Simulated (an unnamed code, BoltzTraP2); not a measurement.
# Carriers in Cs2O, part 2 of 3

Aim: where do the bands of Cs2O have their extrema, how heavy are electrons and holes, and what Seebeck coefficient follows?

unnamed code; DFT LDA, scalar-relativistic, plane waves, PAW.

So far, gap on the ground-state mesh (eV): step 2 (a first look on a coarse mesh) 0.942; step 3 (relaxing cell and atoms, k-mesh 9×9×9, smearing width 0.02 eV) 1.33. The relaxed cell has a = 4.004, c = 19.419 Å (conventional setting).

## Step 4: Relaxation

This relaxation starts from the cell in which the run before ended, with a plane-wave basis chosen for that cell.

File input.yaml:

```yaml
crystal:
  lattice:
    - [2.0021432869, 1.1559377952, 6.4728782977]
    - [-2.0021432869, 1.1559377952, 6.4728782977]
    - [0.0, -2.3118761018, 6.4728782064]
  atoms:
    - { symbol: Cs, position: [0.2555084155, 0.2555084155, 0.2555084155] }
    - { symbol: Cs, position: [0.7444915845, 0.7444915845, 0.7444915845] }
    - { symbol: O, position: [1.0, 0.0, 0.0] }
kpoints:
  mp_grid: { grid: [9, 9, 9] }
hamiltonian:
  xc: lda
scf:
  occupations: { method: gaussian, width: 0.02 }
output:
  forces: true
  stress: true
  eigenvalues: true
relax:
  adjacent_minimum: "off"
  f_tol: 0.005
  max_steps: 80
  cell: { stress_tol: 0.05 }
```

Started as:

```console
dft run input.yaml --threads 2 --pin off --max-ram 5120MiB --backend cpu --events-out ev --progress --plain --runs-dir out
```

Numbers of over 12 decimals in the logs are rounded to 6 here.

The program printed:

```text
[...]
Crystal: 3 atoms, lattice volume = 89.883 Å³
Basis set: ecut = 420 eV, 1761 PW (Γ), FFT grids on a1−a3, a2−a3, a3
Bands: 16, of which v1, the nominal top of the filled ones, is band 12 counted from 1 (11 counted from 0)
Symmetry: 12 space group operations
[...]
k-points: 85 of 729
[...]
--- Relaxed structure (1 steps of the walk, 1 accepted, 1 SCFs on fresh bases) ---
[...]
cell:  # Å, volume = 89.8832 Å³
    - [2.002143, 1.155938, 6.472878]
    - [-2.002143, 1.155938, 6.472878]
    - [0.0, -2.311876, 6.472878]
  atoms:
    - { symbol: Cs, position: [0.2555084155, 0.2555084155, 0.255508] }
    - { symbol: Cs, position: [0.7444915845, 0.7444915845, 0.744492] }
    - { symbol: O, position: [1.0, 5.551115123125783e-17, -5.551115123125783e-17] }
[key lines of the parts left out:]
SCF converged after 7 iterations
Free energy (F): -11565.925327 eV
Fermi energy:    7.336355 eV
P = ⅓ Tr σ = -0.0090 GPa (-0.090 kbar)
```

The job ended after 7.2 s (2 threads of Arm Neoverse V2, shared host; peak memory 0.41 GiB; 14 s of CPU time).

Little changed from the start: no atom moved by 0.005 Å and no cell edge by 0.1 %.

Numbers from this step:

| Item | Value |
| --- | --- |
| pressure | -0.008993 GPa |

## Step 5: Tighter thresholds

The runs that follow take small differences, which need a base closer to rest than an ordinary relaxation gives.

input.yaml, the sections that differ from step 4:

```yaml
scf:
  occupations: { method: fixed }
output:
  forces: true
  stress: true
  eigenvalues: true
  write_density: true
  write_potential: true
  elf: true
  volumetric_format: npy
relax:
  adjacent_minimum: "off"
  f_tol: 0.001
  max_steps: 60
  cell: { stress_tol: 0.01 }
# crystal, kpoints, hamiltonian: as in step 4
```

The program printed:

```text
[...]
Crystal: 3 atoms, lattice volume = 89.883 Å³
Basis set: ecut = 420 eV, 1761 PW (Γ), FFT grids on a1−a2, a2, −a2+a3
Bands: 16, of which v1, the nominal top of the filled ones, is band 12 counted from 1 (11 counted from 0)
Symmetry: 12 space group operations
[...]
k-points: 85 of 729
[...]
SCF iter   1: F=—  HF=-11565.984723 eV  |F-HF|=—  |Δ(HF+E_count)|=         —  Δρ=1.71e-2  dr2=3.70e-1  ethr=1.77e-3  ⟨swp⟩=6.3  Hψ=6827  notcnv=0  defer=167
[...]
SCF iter   7: F=-11565.925327 eV  HF=-11565.925327 eV  |F-HF|=5.26e-8  |Δ(HF+E_count)|=   1.42e-7  Δρ=7.67e-6  dr2=8.10e-8  ethr=4.17e-10  ⟨swp⟩=10.5  Hψ=11364  notcnv=0
SCF 1 converged in 7 iterations: F = -11565.925327 eV  dr2 = 8.10e-8
[...]
relax step   1: F+E_penalty+E_count = -11565.92532668 eV  Δ(F+E_penalty+E_count) = +0.000e0 eV  max|allowed force component| = 2.945e-3 eV/Å  Δτ_max = 0.0000 Å  P = -0.009 GPa  Ω = 89.883 Å³  (7 SCF iters, dr2 threshold 1.00e-7 eV, accepted)
Crystal: 3 atoms, lattice volume = 89.910 Å³
[...]
SCF iter   6: F=-11565.925262 eV  HF=-11565.925262 eV  |F-HF|=2.82e-10  |Δ(HF+E_count)|=   1.17e-9  Δρ=6.69e-7  dr2=4.67e-10  ethr=2.26e-12  ⟨swp⟩=6.1  Hψ=9283  notcnv=0
SCF 2 converged in 6 iterations: F = -11565.925262 eV  dr2 = 4.67e-10
relax step   2: F+E_penalty+E_count = -11565.92526189 eV  Δ(F+E_penalty+E_count) = +6.479e-5 eV  max|allowed force component| = 1.470e-2 eV/Å  Δτ_max = 0.0033 Å  P = +0.042 GPa  Ω = 89.910 Å³  energy of the carried Pulay correction = -3.054e-5 eV  (6 SCF iters, dr2 threshold 5.42e-10 eV, rejected (line search))
Crystal: 3 atoms, lattice volume = 89.890 Å³
[...]
SCF iter   8: F=-11565.925321 eV  HF=-11565.925321 eV  |F-HF|=1.82e-12  |Δ(HF+E_count)|=  5.46e-12  Δρ=6.25e-9  dr2=2.20e-14  ethr=1.00e-12  ⟨swp⟩=5.4  Hψ=6334  notcnv=0
SCF 3 converged in 8 iterations: F = -11565.925321 eV  dr2 = 2.20e-14
relax step   3: F+E_penalty+E_count = -11565.92532059 eV  Δ(F+E_penalty+E_count) = +6.087e-6 eV  max|allowed force component| = 1.479e-4 eV/Å  Δτ_max = 0.0006 Å  P = -0.001 GPa  Ω = 89.890 Å³  energy of the carried Pulay correction = -8.138e-6 eV  (8 SCF iters, accepted)
[...]
SCF iter  10: F=-11565.925333 eV  HF=-11565.925333 eV  |F-HF|=1.82e-12  |Δ(HF+E_count)|=  1.82e-12  Δρ=1.03e-9  dr2=4.55e-16  ethr=1.00e-12  ⟨swp⟩=7.7  Hψ=8408  notcnv=0
SCF 4 converged in 10 iterations: F = -11565.925333 eV  dr2 = 4.55e-16
relax step   4: F+E_penalty+E_count = -11565.92533341 eV  Δ(F+E_penalty+E_count) = -1.282e-5 eV  max|allowed force component| = 1.488e-4 eV/Å  Δτ_max = 0.0000 Å  P = -0.000 GPa  Ω = 89.890 Å³  stress off target by 4.13e-3 GPa  SCF on the basis re-selected at this cell (its energy is not comparable with the rows above)  (10 SCF iters)
[...]
SCF converged after 10 iterations
Free energy (F): -11565.925333 eV
[...]
Internal energy: -11565.925333 eV  (E = F + TS)
E sigma→0 (E₀):  -11565.925333 eV
Fermi energy:    6.672269 eV
[...]
--- Forces (eV/Å), atoms counted from 1 ---
  atom   1  Cs     0.00000000    -0.00000000     0.00014881
  atom   2  Cs     0.00000000     0.00000000    -0.00014881
  atom   3  O      0.00000000     0.00000000    -0.00000000
  max |Σ_I F_I| component: 2.71e-20 eV/Å
--- Stress (GPa, compression-positive) ---
       -0.002603       0.000000       0.000000
        0.000000      -0.002603      -0.000000
        0.000000      -0.000000       0.004133
  P = ⅓ Tr σ = -0.0004 GPa (-0.004 kbar)
--- Band table (eV; the first three rows and the last of 85) ---
  k-point 0: bands = [... 8 lower, -0.4577, 5.6738, 6.0141, 6.0141, 7.9978, 10.3977, 12.0069, 12.0069]
  k-point 1: bands = [... 8 lower, -0.4851, 5.8209, 5.9687, 6.0734, 8.4187, 10.4494, 11.5593, 12.0998]
  k-point 2: bands = [... 8 lower, -0.5988, 5.9053, 6.2064, 6.2441, 9.0647, 10.6482, 10.9829, 11.5339]
  k-point 84: bands = [... 8 lower, -0.5297, 5.7812, 6.0741, 6.0868, 9.2408, 10.1179, 10.8485, 11.9914]
--- Relaxed structure (3 steps of the walk, 2 accepted, 1 SCFs on fresh bases) ---
[...]
cell:  # Å, volume = 89.8904 Å³
    - [2.002104, 1.155915, 6.473652]
    - [-2.002104, 1.155915, 6.473652]
    - [0, -2.311830, 6.473652]
  atoms:
    - { symbol: Cs, position: [0.255540, 0.255540, 0.255540] }
    - { symbol: Cs, position: [0.744460, 0.744460, 0.744460] }
    - { symbol: O, position: [1.0, 5.551115123125783e-17, 0.0] }
```

It took 14 s on 2 threads; peak memory 0.42 GiB.

Little changed from the start: no atom moved by 0.005 Å and no cell edge by 0.1 %.

This step gave:

```
pressure : -3.57e-4 GPa
```

Electrostatic potential energy in the ac plane of the conventional cell at fractional y = 0.333, with atoms of Cs and O within 0.2 Å of it. With pseudopotentials it is smooth inside the atoms' cores, unlike the true potential.

Ten even steps from '_' (-18 eV) to '@' (12 eV), each cell a mean:
```
@@@@@@@@@@@@@@@@@@@@@@@@@@@@
##******##%%%%%%@@@@@@@@%%%%
##########%%%%%%@@@@@@%%%%%%
%%%%%%%%%%%%%%@@@@@@@@@@%%%%
%%%%%%%%%%%%%%@@@@@@@@@@%%%%
##******##%%%%%%@@@@@@%%%%%%
####**####%%%%@@@@@@@@@@%%%%
@@@@@@@@@@@@@@@@@@%%@@@@@@@@
@@@@@@@@@@%%##++------==**%%
%%@@@@@@%%**..____....__..++
%%%%%%%%%%##==..________--**
%%%%%%%%%%%%%%####**####%%%%
%%%%%%%%%%%%%%%%%%%%%%%%%%%%
##******##%%%%@@@@@@@@@@%%%%
##******##%%@@@@@@@@@@@@@@%%
@@@@%%%%@@@@@@++..__..==@@@@
@@%%%%%%@@@@@@##--::--**@@@@
##******##%%@@@@@@@@@@@@@@%%
##########%%%%@@@@@@@@@@%%%%
%%%%%%%%%%%%%%%%%%%%%%%%%%%%
%%%%%%%%%%%%##**++++++**##%%
%%%%%%%%%%**::__________..++
%%@@@@@@%%**::__________..++
@@@@@@@@@@@@%%**++++++**##%%
```
Columns run along a (4.0 Å; values clipped at the 3rd and 97th percentile), rows up along c (19.4 Å), edges of the conventional cell, whose origin can differ from the input's. Atoms in or near the plane, at fractional coordinates: Cs at (0.67, 0.59), Cs at (0.67, 0.08), O at (0.67, 0.33).

ELF in the ac plane of the conventional cell at fractional y = 0.333, with atoms of Cs and O within 0.2 Å of it. It is the smooth field of the valence electrons, not physical close to the nuclei.

Ten even steps from '_' (0.01) to '@' (0.86), each cell a mean:
```
..::::::....________________
++******++==::__________..--
**##%%####++--__________::==
....::......________________
::------::..______________..
##%%%%%%##++--__________::++
==++++++==--..__________..::
..::::::....______....______
..::--::..::==##%%%%%%##++::
==..____--##@@%%==::--##@@%%
++..____==%%@@@@##****@@@@%%
..________::==++******++==::
::--====::..______________..
##@@@@@@##++::__________..==
==##%%##++::..--==++++--..::
..........--**%%%%##%%%%##--
..::::::..::++%%%%%%%%%%**--
++%%@@%%**--....--==--::..::
##%%@@%%##==..__________..--
..::--::..________..________
..______..--++####%%%%##**==
++..____==%%@@@@++==++%%@@@@
--..____::**@@@@**==++%%@@##
..------....::++######++--..
```
Columns run along a (4.0 Å), rows up along c (19.4 Å), edges of the conventional cell, whose origin can differ from the input's. Atoms in or near the plane, at fractional coordinates: Cs at (0.67, 0.59), Cs at (0.67, 0.08), O at (0.67, 0.33).

Valence density in the ac plane of the conventional cell at fractional y = 0.333, with atoms of Cs and O within 0.2 Å of it. It is the smooth field of the valence electrons, not physical close to the nuclei.

Values in e/Å³, 24 rows by 14 columns, each cell a mean:
```
0.1 0.2 0.2 0.2 0.1 0.1 0.1 0.0 0.0 0.0 0.0 0.0 0.1 0.1
0.2 0.3 0.4 0.3 0.3 0.2 0.1 0.0 0.0 0.0 0.0 0.0 0.1 0.1
0.2 0.2 0.3 0.2 0.2 0.1 0.1 0.0 0.0 0.0 0.0 0.0 0.1 0.1
0.0 0.1 0.1 0.1 0.0 0.0 0.0 0.0 0.0 0.0 0.0 0.0 0.0 0.0
0.1 0.1 0.1 0.1 0.1 0.0 0.0 0.0 0.0 0.0 0.0 0.0 0.0 0.0
0.2 0.3 0.3 0.3 0.2 0.1 0.1 0.0 0.0 0.0 0.0 0.0 0.1 0.1
0.2 0.3 0.3 0.3 0.2 0.1 0.1 0.0 0.0 0.0 0.0 0.0 0.1 0.1
0.1 0.2 0.2 0.2 0.1 0.1 0.1 0.1 0.1 0.1 0.1 0.1 0.1 0.1
0.1 0.1 0.1 0.1 0.1 0.1 0.2 0.4 0.6 0.7 0.6 0.5 0.3 0.2
0.2 0.1 0.1 0.1 0.1 0.4 0.8 1.1 0.7 0.4 0.6 1.0 0.9 0.5
0.1 0.1 0.0 0.0 0.1 0.3 0.6 0.9 0.9 0.8 0.9 0.9 0.7 0.3
0.0 0.0 0.0 0.0 0.0 0.1 0.1 0.2 0.2 0.3 0.2 0.2 0.1 0.1
0.1 0.1 0.1 0.1 0.1 0.0 0.0 0.0 0.0 0.0 0.0 0.0 0.0 0.0
0.2 0.3 0.3 0.3 0.2 0.1 0.1 0.0 0.0 0.0 0.0 0.0 0.1 0.1
0.2 0.3 0.3 0.3 0.2 0.2 0.1 0.2 0.3 0.3 0.3 0.2 0.1 0.1
0.1 0.1 0.1 0.1 0.1 0.2 0.4 1.3 3.4 4.7 3.9 1.7 0.6 0.2
0.1 0.1 0.1 0.1 0.1 0.2 0.3 1.0 2.4 3.4 2.8 1.2 0.4 0.2
0.2 0.3 0.4 0.4 0.3 0.2 0.1 0.1 0.1 0.2 0.1 0.1 0.1 0.1
0.2 0.2 0.3 0.3 0.2 0.1 0.1 0.0 0.0 0.0 0.0 0.0 0.1 0.1
0.0 0.1 0.1 0.1 0.0 0.0 0.0 0.0 0.0 0.0 0.0 0.0 0.0 0.0
0.0 0.0 0.0 0.0 0.0 0.1 0.2 0.3 0.4 0.4 0.4 0.3 0.2 0.1
0.1 0.1 0.0 0.1 0.1 0.3 0.7 1.0 0.9 0.6 0.8 1.0 0.8 0.4
0.2 0.1 0.1 0.1 0.1 0.3 0.7 1.0 0.9 0.6 0.8 1.0 0.8 0.4
0.1 0.1 0.2 0.1 0.1 0.1 0.2 0.3 0.4 0.5 0.4 0.3 0.2 0.1
```
Columns run along a (4.0 Å), rows up along c (19.4 Å), edges of the conventional cell, whose origin can differ from the input's. Atoms in or near the plane, at fractional coordinates: Cs at (0.67, 0.59), Cs at (0.67, 0.08), O at (0.67, 0.33).

## Step 6: Bands over the whole zone

Transport needs the bands over the whole zone. They are solved at fixed density on 18×18×18 points, with empty bands.

File input.yaml:

```yaml
crystal:
  lattice:
    - [2.0021036074, 1.1559148862, 6.4736524234]
    - [-2.0021036074, 1.1559148862, 6.4736524234]
    - [0.0, -2.3118302838, 6.4736523321]
  atoms:
    - { symbol: Cs, position: [0.2555401197, 0.2555401197, 0.2555401197] }
    - { symbol: Cs, position: [0.7444598803, 0.7444598803, 0.7444598803] }
    - { symbol: O, position: [1.0, 0.0, 0.0] }
kpoints:
  mp_grid: { grid: [9, 9, 9] }
  band_path:
    path:
      - [[0.0, 0.0, 0.0], [0.5, 0.5, 0.5], [0.8120783, 0.1879217, 0.5]]
      - [[0.5, -0.1879217, 0.1879217], [0.5, 0.0, 0.0], [0.0, 0.0, 0.0], [0.34396085, -0.34396085, 0.0]]
      - [[0.65603915, 0.0, 0.34396085], [0.5, 0.0, 0.5], [0.0, 0.0, 0.0]]
    npoints: 8
hamiltonian:
  xc: lda
scf:
  occupations: { method: gaussian, width: 0.01 }
  n_extra_bands: 9
output:
  eigenvalues: true
  boltztrap: { nscf_kmesh: [18, 18, 18] }
checkpoint:
  read: start.run
  write: ck
  compress: false
  write_wavefunctions: false
  write_every: 100000
```

The program printed:

```text
Warning: checkpoint.read: basis.fft_grid_basis: the saved state records [[1, -1, 0], [0, 1, 0], [0, -1, 1]]; without it this run's FFT boxes would lie on [[1, 0, -1], [0, 1, -1], [0, 0, 1]]; this run lays them on the saved basis, on which the saved density and orbitals are stored
[...]
Crystal: 3 atoms, lattice volume = 89.890 Å³
Basis set: ecut = 420 eV, 1761 PW (Γ), FFT grids on a1−a2, a2, −a2+a3
Bands: 21, of which v1, the nominal top of the filled ones, is band 12 counted from 1 (11 counted from 0)
Symmetry: 12 space group operations
[...]
k-points: 85 of 729
[...]
Stability of the state it starts from, as read at its close in the unpolarized treatment: not read negative (Ritz values of 1 − χ₀K, real part plus size of imaginary part, from 1.0 to 4.2, by its mixing steps under the symmetry group of the SCF that read it)
[...]
SCF iter   3: F=-11565.925333 eV  HF=-11565.925333 eV  |F-HF|=3.24e-9  |Δ(HF+E_count)|=   2.09e-8  Δρ=2.87e-6  dr2=4.23e-9  ethr=1.05e-10  ⟨swp⟩=1.0  Hψ=4760  notcnv=0
SCF 1 converged in 3 iterations: F = -11565.925333 eV  dr2 = 4.23e-9
[...]
NSCF: frozen V_eff on 59 k-points
[...]
SCF converged after 3 iterations
Free energy (F): -11565.925333 eV
[...]
Internal energy: -11565.925333 eV  (E = F + TS)
E sigma→0 (E₀):  -11565.925333 eV
Fermi energy:    7.335101 eV
[...]
--- Band table (eV; the first three rows and the last of 85) ---
  k-point 0: bands = [... 8 lower, -0.4577, 5.6738, 6.0141, 6.0141, 7.9978, 10.3977, 12.0069, 12.0069, ... 5 higher]
  k-point 1: bands = [... 8 lower, -0.4851, 5.8209, 5.9687, 6.0734, 8.4187, 10.4494, 11.5593, 12.0998, ... 5 higher]
  k-point 2: bands = [... 8 lower, -0.5988, 5.9053, 6.2064, 6.2441, 9.0647, 10.6482, 10.9829, 11.5339, ... 5 higher]
  k-point 84: bands = [... 8 lower, -0.5297, 5.7812, 6.0741, 6.0868, 9.2408, 10.1179, 10.8485, 11.9914, ... 5 higher]
```

The job ended after 18 s (2 threads; peak memory 0.7 GiB; 36 s of CPU time).

The electronic bands at the labelled points (eV, zero at the Fermi level of the run; v1 is the highest filled band, c1 the lowest empty one):

| point | v3 | v2 | v1 | c1 | c2 | c3 | c4 |
| --- | --- | --- | --- | --- | --- | --- | --- |
| Γ | -1.66 | -1.32 | -1.32 | 0.66 | 3.06 | 4.67 | 4.67 |
| halfway | -1.71 | -1.31 | -1.31 | 1.19 | 2.89 | 4.28 | 4.86 |
| T | -1.73 | -1.31 | -1.31 | 2.03 | 2.44 | 3.96 | 4.94 |
| halfway | -1.33 | -1.04 | -0.97 | 1.97 | 2.98 | 3.02 | 4.27 |
| H2 | -1.14 | -0.82 | -0.80 | 2.67 | 2.78 | 3.13 | 4.82 |
| jump to H0 | -1.14 | -0.82 | -0.80 | 2.67 | 2.78 | 3.13 | 4.82 |
| halfway | -1.01 | -0.96 | -0.77 | 2.53 | 3.06 | 3.59 | 3.98 |
| L | -1.32 | -0.93 | -0.64 | 2.53 | 2.68 | 3.40 | 4.08 |
| halfway | -1.40 | -1.09 | -1.02 | 1.85 | 3.23 | 3.70 | 4.09 |
| Γ | -1.66 | -1.32 | -1.32 | 0.66 | 3.06 | 4.67 | 4.67 |
| halfway | -1.19 | -1.19 | -0.95 | 2.14 | 3.51 | 3.52 | 3.80 |
| S0 | -1.07 | -0.88 | -0.79 | 2.63 | 2.81 | 3.25 | 4.68 |
| jump to S2 | -1.07 | -0.88 | -0.79 | 2.63 | 2.81 | 3.25 | 4.68 |
| halfway | -1.11 | -1.09 | -0.83 | 2.00 | 2.50 | 2.90 | 4.95 |
| F | -1.36 | -1.05 | -0.84 | 1.66 | 2.04 | 2.82 | 5.47 |
| halfway | -1.55 | -1.11 | -1.00 | 2.07 | 2.81 | 3.58 | 4.67 |
| Γ | -1.66 | -1.32 | -1.32 | 0.66 | 3.06 | 4.67 | 4.67 |

The electronic bands as a text plot (rows in eV, shown from -1.7 to 5.6 only; labels by their first letter):

```
    5.5 |  +    ++          +    +  +++ +++        +++++++   +++
    5.1 |      +  ++ +++   +      ++       ++++   +  +   ++++
    4.8 |++++++     +++++++         +++++++    +++ ++     +  ++++
    4.5 |++     +   +    +            +++++     +++        ++  ++
    4.2 |  +      ++      +   ++++++++   ++    +              +
    3.9 |   +++  +         +++             ++++              +
    3.6 |      +         +++    ++++        ++++++         ++
    3.3 |       ++      +   ++++  ++     +++ +++  +
    3.0 |+++    ++++++++++++     +  +++++       ++ +++   ++  ++++
    2.7 |   +  +    +++++  ++++++                 ++  +++  ++
    2.4 |    ++      +   ++   +++              +++ +++   ++
    2.1 |     ++  +++            +          +++     + +++++++
    1.8 |   ++  ++                +        +         ++++    +
    1.5 |                          +     ++
    1.2 |  +                        ++                        +
    0.9 | +                           + +                      +
    0.6 |+                             +                        +
    0.3 |
    0.0 |
   -0.4 |
   -0.7 |            ****  ******               ***
   -1.0 |         *****************        ******************
   -1.3 |***************    *****************      * ****    ****
   -1.6 |********                  ********              ********
         Γ   T        H|H    L         Γ         S|S   F        Γ
```

The path shows an indirect gap of 1.30 eV (valence top at L, conduction bottom at Γ). The least direct gap is 1.98 eV.

(Part 2 of 3 ends here.)

[Launcher and loader lines and one remark on files are left out of these logs.]

[Logs are printed without paths, hosts, clocks, repeated set-up lines and the standing remarks that a program may print on its own settings, such as how far it seeks lower states.]

[Hosts, paths, dates, database ids (printed as entryN), source tags and the programs' standing remarks are cut or masked in the printed files.]
